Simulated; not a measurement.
# What other settings do to the phonons of KZnF3 (Pm-3m)

Aim: a phonon run on KZnF3 (Pm-3m) at the usual settings, then tests of other inputs against it.

Calculated with an electronic-structure code; DFT LDA, scalar-relativistic, plane waves, PAW.

**1. Starting point**

The structure is cubic, space group Pm-3m (No. 221). Conventional cell: a = 3.973 Å, b = 3.973 Å, c = 3.973 Å, α = 90.00°, β = 90.00°, γ = 90.00°. Nearest to K lie 12 F at 2.81 Å. Zn has 6 F at 1.99 Å nearest. Nearest to F lie 2 Zn at 1.99 Å and 4 K at 2.81 Å. Farther neighbours and most contacts between anions are not listed.

**2. Zone-centre response**

The cell comes from relaxations at this level that are not shown. The zone centre is the only wavevector solved here; it holds the modes that light can see, as far as symmetry allows. The response to a homogeneous field gives the Born charges and the dielectric tensor, and its change with displacement the Raman tensors.

Input file input.yaml:

```yaml
crystal:
  lattice:
    - [3.9731606363, 0.0, 0.0]
    - [0.0, 3.9731606363, 0.0]
    - [0.0, 0.0, 3.9731606363]
  atoms:
    - { symbol: K, position: [0.0, 0.0, 0.0] }
    - { symbol: Zn, position: [0.5, 0.5, 0.5] }
    - { symbol: F, position: [0.5, 0.5, 0.0] }
    - { symbol: F, position: [0.0, 0.5, 0.5] }
    - { symbol: F, position: [0.5, 0.0, 0.5] }
kpoints:
  mp_grid: { grid: [8, 8, 8] }
hamiltonian:
  xc: lda
scf:
  occupations: { method: fixed }
output:
  eigenvalues: true
phonons:
  method: dfpt
  dielectric: true
  rigid_motions: translations
  raman: true
```

Started as:

```sh
dft run input.yaml --threads 4 --pin off --max-ram 7168MiB --backend cpu --events-out ev --progress --plain --runs-dir out
```

Numbers of over 12 decimals in the logs are rounded to 6 here.

What it wrote:

```text
Engine: dft, aarch64-unknown-linux-gnu
Pseudopotentials: kind: paw
Pseudopotential: K, paw, valence charge 9, recommended cutoff 420 eV (normal), K.paw
Pseudopotential: Zn, paw, valence charge 12, recommended cutoff 420 eV (normal), Zn.paw
Pseudopotential: F, paw, valence charge 7, recommended cutoff 420 eV (normal), F.paw
Functional definition: SPW92
  exchange = slater_x
  correlation = pw_c
Crystal: 5 atoms, lattice volume = 62.720 Å³
Basis set: ecut = 420 eV, 1237 PW (Γ), exchange–correlation on 54×54×54 points (8 copies of the dense FFT grid, shifted against one another)
Bands: 26, of which v1, the nominal top of the filled ones, is band 21 counted from 1 (20 counted from 0)
Symmetry: 48 space group operations
k-points: 170 of 512 (irreducible under 2 space group operations, time reversal used)
Non-local potential: K, projectors of the file, l = 0: 3, l = 1: 2, l = 2: 2
Non-local potential: Zn, projectors of the file, l = 0: 2, l = 1: 2, l = 2: 3, l = 3: 1
Non-local potential: F, projectors of the file, l = 0: 2, l = 1: 2, l = 2: 1
PAW form: soft (Blöchl's): semilocal exchange-correlation on the pseudo side does not see the compensation charge
PAW frozen core: K, regenerated for the run's functional, and the local potential with it (the file was generated under x = pbe(κ = 0.804, μ = 0.219515), c = pbe(β = 0.066725))
PAW frozen core: Zn, regenerated for the run's functional, and the local potential with it (the file was generated under x = pbe(κ = 0.804, μ = 0.219515), c = pbe(β = 0.066725))
PAW frozen core: F, regenerated for the run's functional, and the local potential with it (the file was generated under x = pbe(κ = 0.804, μ = 0.219515), c = pbe(β = 0.066725))
PAW one-centre angular grid: K, 110 points (default); XC on 64 Gauss nodes
PAW one-centre angular grid: Zn, 590 points (default); XC on 64 Gauss nodes
PAW one-centre angular grid: F, 110 points (default); XC on 64 Gauss nodes
Initial density: superposition of atomic densities (neutral atoms: chi_scale 0, normalization atom), corrected by the library's trained network
Initial wavefunctions: pseudopotential atomic-orbital guess
Functional: x = slater, c = lda
SCF iter   1: F=—  HF=-7128.493279 eV  |F-HF|=—  |Δ(HF+E_count)|=         —  Δρ=2.12e-2  dr2=1.94e-1  ethr=1.77e-3  ⟨swp⟩=4.6  Hψ=19058  notcnv=0  defer=296
preconditioner: auto → Resta (q_TF=auto, 2.552 Å⁻¹)  ε∞=4.1  [insulator: Δε(μ)=3.589 eV  Ē_g=17.140 eV  n_scr=18 (ndim 8)  ℏωp=30.4 eV  f_vac=0.044  ε∞_Penn≈4.1]
SCF iter   2: F=—  HF=-7128.435925 eV  |F-HF|=—  |Δ(HF+E_count)|=   5.74e-2  Δρ=5.16e-3  dr2=5.93e-3  ethr=4.62e-4  ⟨swp⟩=2.0  Hψ=8905  notcnv=0  defer=477
SCF iter   3: F=—  HF=-7128.434477 eV  |F-HF|=—  |Δ(HF+E_count)|=   1.45e-3  Δρ=2.45e-3  dr2=2.08e-3  ethr=1.41e-5  ⟨swp⟩=3.0  Hψ=7792  notcnv=0  defer=493
SCF iter   4: F=—  HF=-7128.433926 eV  |F-HF|=—  |Δ(HF+E_count)|=   5.50e-4  Δρ=2.68e-4  dr2=3.57e-5  ethr=4.95e-6  ⟨swp⟩=2.0  Hψ=7447  notcnv=0  defer=483
SCF iter   5: F=—  HF=-7128.433934 eV  |F-HF|=—  |Δ(HF+E_count)|=   8.11e-6  Δρ=2.28e-4  dr2=1.65e-5  ethr=8.49e-8  ⟨swp⟩=2.0  Hψ=6841  notcnv=0  defer=170
SCF iter   6: F=—  HF=-7128.433930 eV  |F-HF|=—  |Δ(HF+E_count)|=   4.38e-6  Δρ=7.52e-5  dr2=2.26e-6  ethr=3.93e-8  ⟨swp⟩=2.0  Hψ=6560  notcnv=0  defer=170
SCF iter   7: F=—  HF=-7128.433929 eV  |F-HF|=—  |Δ(HF+E_count)|=   8.87e-7  Δρ=1.28e-5  dr2=1.14e-7  ethr=5.38e-9  ⟨swp⟩=2.0  Hψ=6493  notcnv=0  defer=170
SCF iter   8: F=—  HF=-7128.433929 eV  |F-HF|=—  |Δ(HF+E_count)|=   2.09e-8  Δρ=2.10e-6  dr2=4.53e-9  ethr=2.71e-10  ⟨swp⟩=2.0  Hψ=6610  notcnv=0  defer=170
SCF iter   9: F=—  HF=-7128.433929 eV  |F-HF|=—  |Δ(HF+E_count)|=   1.06e-9  Δρ=4.90e-7  dr2=1.06e-10  ethr=1.08e-11  ⟨swp⟩=2.1  Hψ=7243  notcnv=0  defer=170
SCF iter  10: F=-7128.433929 eV  HF=-7128.433929 eV  |F-HF|=6.37e-12  |Δ(HF+E_count)|=  2.36e-11  Δρ=1.48e-7  dr2=1.07e-11  ethr=1.00e-12  ⟨swp⟩=10.2  Hψ=25083  notcnv=0
SCF 1 converged in 10 iterations: F = -7128.433929 eV  dr2 = 1.07e-11
  greatest PAW one-centre occupation: 0.995 electrons in one spin orbital (limit 2), on the Zn atom at site 1 (counted from 0), in its partial waves of l = 2
DFPT response loops at Γ: preconditioner auto → none (the input reference at scf.mixing.eps_inf says where Resta's filter doesn't serve); β = 0.50; Broyden in place of MSR1
── the response to a field inside a basis, on 8×8×8 k-points: an SCF that follows is theirs, and a resumed run solves both again ──
Bands: 22, of which v1, the nominal top of the filled ones, is band 21 counted from 1 (20 counted from 0)
k-points: 20 of 512
Initial density: handed on by an earlier stage of this run
Initial wavefunctions: pseudopotential atomic-orbital guess (no wavefunctions were taken with the density)
Eigensolver: Dense (20 Hₖ)
SCF iter   1: F=—  HF=-7128.431971 eV  |F-HF|=—  |Δ(HF+E_count)|=         —  Δρ=8.89e-4  dr2=8.91e-5  ethr=1.00e-1
preconditioner: auto → Resta (q_TF=auto, 2.552 Å⁻¹)  ε∞=5.3  [insulator: Δε(μ)=4.132 eV  Ē_g=14.739 eV  n_scr=18 (ndim 8)  ℏωp=30.4 eV  f_vac=0.037  ε∞_Penn≈5.3]
SCF iter   2: F=—  HF=-7128.431934 eV  |F-HF|=—  |Δ(HF+E_count)|=   3.66e-5  Δρ=3.66e-4  dr2=2.82e-5  ethr=2.12e-7
SCF iter   3: F=—  HF=-7128.431927 eV  |F-HF|=—  |Δ(HF+E_count)|=   6.85e-6  Δρ=1.55e-4  dr2=3.24e-6  ethr=6.71e-8
SCF iter   4: F=—  HF=-7128.431926 eV  |F-HF|=—  |Δ(HF+E_count)|=   1.66e-6  Δρ=3.50e-5  dr2=3.73e-7  ethr=7.71e-9
SCF iter   5: F=—  HF=-7128.431925 eV  |F-HF|=—  |Δ(HF+E_count)|=   3.48e-7  Δρ=7.13e-6  dr2=1.17e-8  ethr=8.88e-10
SCF iter   6: F=—  HF=-7128.431925 eV  |F-HF|=—  |Δ(HF+E_count)|=   2.33e-8  Δρ=1.72e-6  dr2=1.56e-9  ethr=2.78e-11
SCF iter   7: F=-7128.431925 eV  HF=-7128.431925 eV  |F-HF|=4.91e-11  |Δ(HF+E_count)|=  7.42e-10  Δρ=2.78e-7  dr2=9.03e-11  ethr=3.71e-12
SCF 1 converged in 7 iterations: F = -7128.431925 eV  dr2 = 9.03e-11
DFPT response loops at Γ: mixed as the last ones told, above
DFPT response loops at Γ: mixed as the last ones told, above
DFPT response loops at Γ: mixed as the last ones told, above
SCF converged after 10 iterations
Free energy (F): -7128.433929 eV
Harris-Foulkes:  -7128.433929 eV  (|F-HF|=6.37e-12)
Internal energy: -7128.433929 eV  (E = F + TS)
E sigma→0 (E₀):  -7128.433929 eV
Fermi energy:    4.637254 eV
--- Per-component energies (eV) ---
  E_band       = -139.606699
  E_kinetic    = 1003.028539
  E_local      = -3967.043533  (includes V_loc(G=0)·N_el)
  E_nonlocal   = 870.152455
  E_hartree    = 1559.299306
  E_xc         = -501.871312
  E_vxc        = -519.418649  (∫ρ·V_xc dr)
  E_paw        = -3070.651260  (= ΣΔE_a)
  E_vpaw       = -644.929693  (= ΣTr[D̂ρ^β])
  E_aug_tail   = 0.005728  (compensation charges beyond the density's cutoff)
  E_ewald      = -3023.508249
  E_core_change = 2.154396  (= ΣΔE_core)
  E_smearing   = -0.000000  (= −TS)
  E_closure    = -0.000000  (closes the sum)
  Σ components = -7128.433929   (vs F -7128.433929, Δ=0.00e0)
--- Band table (eV; the first three rows and the last of 170) ---
  k-point 0: bands = [... 17 lower, 2.2556, 2.5114, 2.5114, 2.5114, 8.4303, 12.8967, 12.8967, 13.8715, ... 1 higher]
  k-point 1: bands = [... 17 lower, 2.2897, 2.5268, 2.5268, 2.5357, 8.7554, 13.0416, 13.0568, 14.0274, ... 1 higher]
  k-point 2: bands = [... 17 lower, 2.3165, 2.6000, 2.6000, 2.6982, 9.6077, 13.2865, 13.4035, 14.5834, ... 1 higher]
  k-point 169: bands = [... 17 lower, 2.9050, 2.9050, 4.6373, 4.6373, 12.8171, 12.8171, 12.8171, 15.1632, ... 1 higher]
--- Phonons (Γ-DFPT): 4 representative perturbations + reference, on 170 of 512 k-points (Σ response iterations 13) ---
  k mesh reduced under 2 symmetry operations, with k and −k counted as one. Each operation leaves every solved perturbation unchanged. A smaller set is not considered because the run solves the response to a homogeneous field
  ASR residual: 6.916e-5 → 0.000e0 eV/Å²; symmetrization residual: 1.459e-5 eV/Å²
  ASR residual per site (eV/Å²): 7.70e-6 4.57e-5 6.92e-5 6.92e-5 6.92e-5
  Γ frequencies (cm⁻¹): 0.00 0.00 0.00 127.54 127.54 127.54 144.67 144.67 144.67 180.20 180.20 180.20 457.56 457.56 457.56
  ε∞ (high-frequency dielectric tensor):
        2.461368     0.000000     0.000000
        0.000000     2.461368     0.000000
        0.000000     0.000000     2.461368
  ε⁰ (static dielectric tensor: ions relaxed, cell fixed):
        9.361402     0.000000     0.000000
        0.000000     9.361402     0.000000
        0.000000     0.000000     9.361402
  ε⁰ − ε∞ (ionic part):
        6.900034     0.000000     0.000000
        0.000000     6.900034     0.000000
        0.000000     0.000000     6.900034
  softest optical mode at Γ: 127.54 cm⁻¹; the repairs (sum rule, projections) moved no ω² at Γ by more than (2.03 cm⁻¹)²
  Born effective charges Z* (e; rows j = field, columns β = displacement):
    site 0:
         1.20504    0.00000    0.00000
        -0.00000    1.20504    0.00000
         0.00000    0.00000    1.20504
    site 1:
         2.29341    0.00000    0.00000
        -0.00000    2.29341    0.00000
         0.00000    0.00000    2.29341
    site 2:
        -0.90069    0.00000    0.00000
         0.00000   -0.90069    0.00000
         0.00000    0.00000   -1.69707
    site 3:
        -1.69707    0.00000    0.00000
        -0.00000   -0.90069    0.00000
         0.00000    0.00000   -0.90069
    site 4:
        -0.90069    0.00000    0.00000
        -0.00000   -1.69707    0.00000
         0.00000    0.00000   -0.90069
  Z* charge neutrality: 1.294e-6 e pre-enforcement
  k-mesh period / interband length: 31.8 Å / 1.03 Å = 30.91 at k = (0.0000, 0.0000, 0.0000), direct gap 5.919 eV — 14 or more, which is no proof of convergence
  Raman tensors (in the event stream and the table raman_tensors.tsv): an entry may err by 4.0e-4 Å², one of the second-order susceptibility by 4.2e-20 pm/V (basis, points and sum rule); their sum over the sites missed zero by 1.328e-21 Å² ahead of its enforcement
  optical modes at Γ without the LO–TO term, one row a degenerate level:
      ω (cm⁻¹)  modes    IR ((D/Å)²/amu)  static Raman (Å⁴/amu)  depolarisation
        127.54      3             4.1373                 0.0000               —
        144.67      3             0.0000                 0.0000               —
        180.20      3             9.8747                 0.0000               —
        457.56      3            10.5297                 0.0000               —
  optical modes at Γ + LO–TO along q̂ = [1.0000, 0.0000, 0.0000]:
      ω (cm⁻¹)  modes    IR ((D/Å)²/amu)  static Raman (Å⁴/amu)  depolarisation
        127.54      2             2.7582                 0.0000               —
        141.86      1             0.0458                 0.0000               —
        144.67      3             0.0000                 0.0000               —
        180.20      2             6.5831                 0.0000               —
        275.69      1             2.2574                 0.0000               —
        457.56      2             7.0198                 0.0000               —
        524.40      1             5.8773                 0.0000               —
  optical modes at Γ + LO–TO along q̂ = [0.0000, 1.0000, 0.0000]:
      ω (cm⁻¹)  modes    IR ((D/Å)²/amu)  static Raman (Å⁴/amu)  depolarisation
        127.54      2             2.7582                 0.0000               —
        141.86      1             0.0458                 0.0000               —
        144.67      3             0.0000                 0.0000               —
        180.20      2             6.5831                 0.0000               —
        275.69      1             2.2574                 0.0000               —
        457.56      2             7.0198                 0.0000               —
        524.40      1             5.8773                 0.0000               —
  optical modes at Γ + LO–TO along q̂ = [0.0000, 0.0000, 1.0000]:
      ω (cm⁻¹)  modes    IR ((D/Å)²/amu)  static Raman (Å⁴/amu)  depolarisation
        127.54      2             2.7582                 0.0000               —
        141.86      1             0.0458                 0.0000               —
        144.67      3             0.0000                 0.0000               —
        180.20      2             6.5831                 0.0000               —
        275.69      1             2.2574                 0.0000               —
        457.56      2             7.0198                 0.0000               —
        524.40      1             5.8773                 0.0000               —
```

The job ended after 6 min (4 threads of Arm Neoverse N1, shared host; peak memory 1.3 GiB; 17 min of CPU time).

This step gave:

```yaml
gap_on_the_k_mesh: 3.793 eV
volume_per_atom: 12.54 Å³
sum_rule_residual_before_enforcement: 6.92e-5 eV/Å²
miss_of_the_charge_sum_rule: 1.29e-6 e
point_group: m-3m
highest_optical_mode_at_the_zone_centre_no_lo_to_term: 457.6 cm⁻¹
lowest_optical_zone_centre_mode: 127.5 cm⁻¹
mean_high_frequency_dielectric_constant: 2.461
largest_born_charge_third_of_the_trace: 2.293 e
mean_static_dielectric_constant: 9.361
top_of_the_zone_centre_spectrum_with_the_field: 524.4 cm⁻¹
```

Without the LO-TO term. Patterns of degenerate modes are one choice out of their space. Modes at Γ, with each element's share of the kinetic energy:

| mode | frequency (cm⁻¹) | symmetry | K % | Zn % | F % |
| --- | --- | --- | --- | --- | --- |
| 1 | 0.0 | acoustic | 24 | 40 | 35 |
| 2 | 0.0 | acoustic | 24 | 40 | 35 |
| 3 | 0.0 | acoustic | 24 | 40 | 35 |
| 4 | 127.5 | T1u | 76 | 10 | 14 |
| 5 | 127.5 | T1u | 76 | 10 | 14 |
| 6 | 127.5 | T1u | 76 | 10 | 14 |
| 7 | 144.7 | T2u | 0 | 0 | 100 |
| 8 | 144.7 | T2u | 0 | 0 | 100 |
| 9 | 144.7 | T2u | 0 | 0 | 100 |
| 10 | 180.2 | T1u | 0 | 38 | 62 |
| 11 | 180.2 | T1u | 0 | 38 | 62 |
| 12 | 180.2 | T1u | 0 | 38 | 62 |
| 13 | 457.6 | T1u | 0 | 11 | 89 |
| 14 | 457.6 | T1u | 0 | 11 | 89 |
| 15 | 457.6 | T1u | 0 | 11 | 89 |

Displacements in mode 5 (127.5 cm⁻¹), the largest set to 1:
```
K1   0.00  0.38  1.00
Zn2  0.00 -0.11 -0.29
F3   0.00 -0.14 -0.32
F4   0.00 -0.14 -0.37
F5   0.00 -0.12 -0.37
```

Displacements in mode 13 (457.6 cm⁻¹), the largest set to 1:
```
K1   0.00  0.00  0.00
Zn2 -0.20  0.00  0.00
F3  -0.16  0.00  0.00
F4   1.00  0.00  0.00
F5  -0.16  0.00  0.00
```

Before it was imposed, the acoustic sum rule was missed by 6.9e-5 eV/Å² and the charge sum rule by 1.3e-6 e. Small misses are needed for a sound result but don't prove that mesh and cutoff are converged. The lowest optical mode is real, 128 cm⁻¹.

**3. Test: a key typed from memory**

The change under test: a key typed from memory. Against the base run the input also has no field response, no Raman tensors and a cap on SCF iterations.

Edit input.yaml of step 2 so:

```diff
@@ -17,2 +17,3 @@
   occupations: { method: fixed }
+  max_iter: 100
 output:
@@ -21,4 +22,2 @@
   method: dfpt
-  dielectric: true
-  rigid_motions: translations
-  raman: true
+  qgrid: [2, 2, 2]
```

What it wrote:

```text
Error: YAML parse error: error: line 23 column 3: unknown field `qgrid`, expected one of method, supercell, amplitude, qpath, qmesh, interpolated_qmesh, qpoints, eigenvectors, temperatures, dr2_threshold, exx_dynamical_matrix_threshold, symmetry_images, mixed_precision, dielectric, raman, dynamical_quadrupoles, non_analytic_term, field_mesh, carrier_screening, isolated, response_accuracy, lo_to_directions, rigid_moti [...]
  --> <input>:23:3
   |
21 | phonons:
22 |   method: dfpt
23 |   qgrid: [2, 2, 2]
   |   ^ unknown field `qgrid`, expected one of method, supercell, amplitude, qpath, qmesh, interpolated_qmesh, qpoints, eigenvectors, temperatures, dr2_threshold, exx_dynamical_matrix_threshold, symmetry_images, mixed_precision, dielectric, raman, dynamical_quadrupoles, non_analytic_term, field_mesh, carrier_screening, isolated, response_accuracy, lo_to_directions, rigid_motions, displaced_sites, displacement_patterns, masses, electron_phonon_deformation_potentials, third_order, lattice_thermal_conductivity, electrical_resistivity, superconductivity, electron_phonon_force_constants, electron_occupations, carrier_mobility, self_consistent, thermal_expansion, commensurate_couplings
```

Elapsed: 0.02 s, on 4 threads; peak memory 0.07 GiB.

The input was rejected at the start.

The program's message: “Error: YAML parse error: error: line 23 column 3: unknown field `qgrid`, expected one of method, supercell, amplitude, qpath, qmesh, interpolated_qmesh, qpoints, eigenvectors, temperatures, dr2_thresh …”

A key was misspelt on purpose.

[end of part 1 of 2]

[Logs are printed without paths, hosts, clocks, repeated set-up lines and the standing remarks that a program may print on its own settings, such as how far it seeks lower states.]

[Hosts, paths, dates, database ids (printed as entryN), source tags and the programs' standing remarks are cut or masked in the printed files.]
